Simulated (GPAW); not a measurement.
Two runs on Bi2SO2 (Pnnm).

It takes space group Pnnm (No. 58, orthorhombic). The conventional cell has a = 3.877 Å, b = 11.964 Å, c = 3.843 Å, α = 90.00°, β = 90.00°, γ = 90.00°. Nearest to Bi lie 4 O at 2.24 to 2.38 Å and 2 S at 3.05 Å. S has 4 Bi at 3.05 Å nearest. Nearest to O lie 4 Bi at 2.24 to 2.38 Å. Farther neighbours and most contacts between anions are not listed.

```
Bi S O
1.0
     3.87730    0.00000    0.00000
     0.00000   11.96369    0.00000
     0.00000    0.00000    3.84260
Bi S O
4 2 4
Direct
  0.41934 0.85612 0.50000
  0.58066 0.14388 0.50000
  0.91934 0.64388 0.00000
  0.08066 0.35612 0.00000
  0.00000 0.00000 0.00000
  0.50000 0.50000 0.50000
  0.44100 0.74911 0.00000
  0.55900 0.25089 0.00000
  0.94100 0.75089 0.50000
  0.05900 0.24911 0.50000
```

The cell and positions are those that the Materials Project relaxed with its own functionals (PBE, PBE+U or r2SCAN), kept fixed. Spin-orbit coupling is left out unless a run names it.

The first (GPAW, G0W0 on LDA, PAW, 4×1×4 mesh, 212 bands, screening to 65 eV, Godby-Needs plasmon pole) moved the gap on the mesh from 0.74 eV to 1.09 eV.

Q: What gap does the second give (GPAW, G0W0 with rALDA vertex on LDA, PAW, 4×1×4 mesh, 98 bands, screening to 39 eV, Godby-Needs plasmon pole)?

1.22 eV, that is +0.13 eV from the first. 

These stock PAW sets were not made for GW.

In the G0W0 with rALDA vertex run levels were corrected at 2 k points alone, so a gap called «on the mesh» is the least over those, and an edge elsewhere would be missed.

Measured cost of this study's runs, whether or not they are used above (GPAW, LDA, Bi2SO2, 10 atoms, k-mesh 4×1×4, cutoff 600 eV), all on 4 MPI ranks of Intel Xeon 6975P-C (Granite Rapids), shared host:

| run | bands | screening cutoff | frequencies | wall time |
| --- | --- | --- | --- | --- |
| states at fixed density | 222 | – | – | 2.5 min |
| GW | 212 | 65 eV | plasmon pole | 26 min |
| GW | 98 | 39 eV | plasmon pole | 6 min |

Each time is that of one step. Some steps read the files of earlier runs, which need not all be listed here.

[Paths, hosts, dates, memory and timing lines, banners, echoed tables and standing remarks are left out of the program output.]

[Logs are printed without paths, hosts, clocks, repeated set-up lines and the standing remarks that a program may print on its own settings, such as how far it seeks lower states.]

[Runs of the session that timed out or met a known fault of the program may be left out.]

[Hosts, paths, dates, database ids (printed as entryN), source tags and the programs' standing remarks are cut or masked in the printed files.]
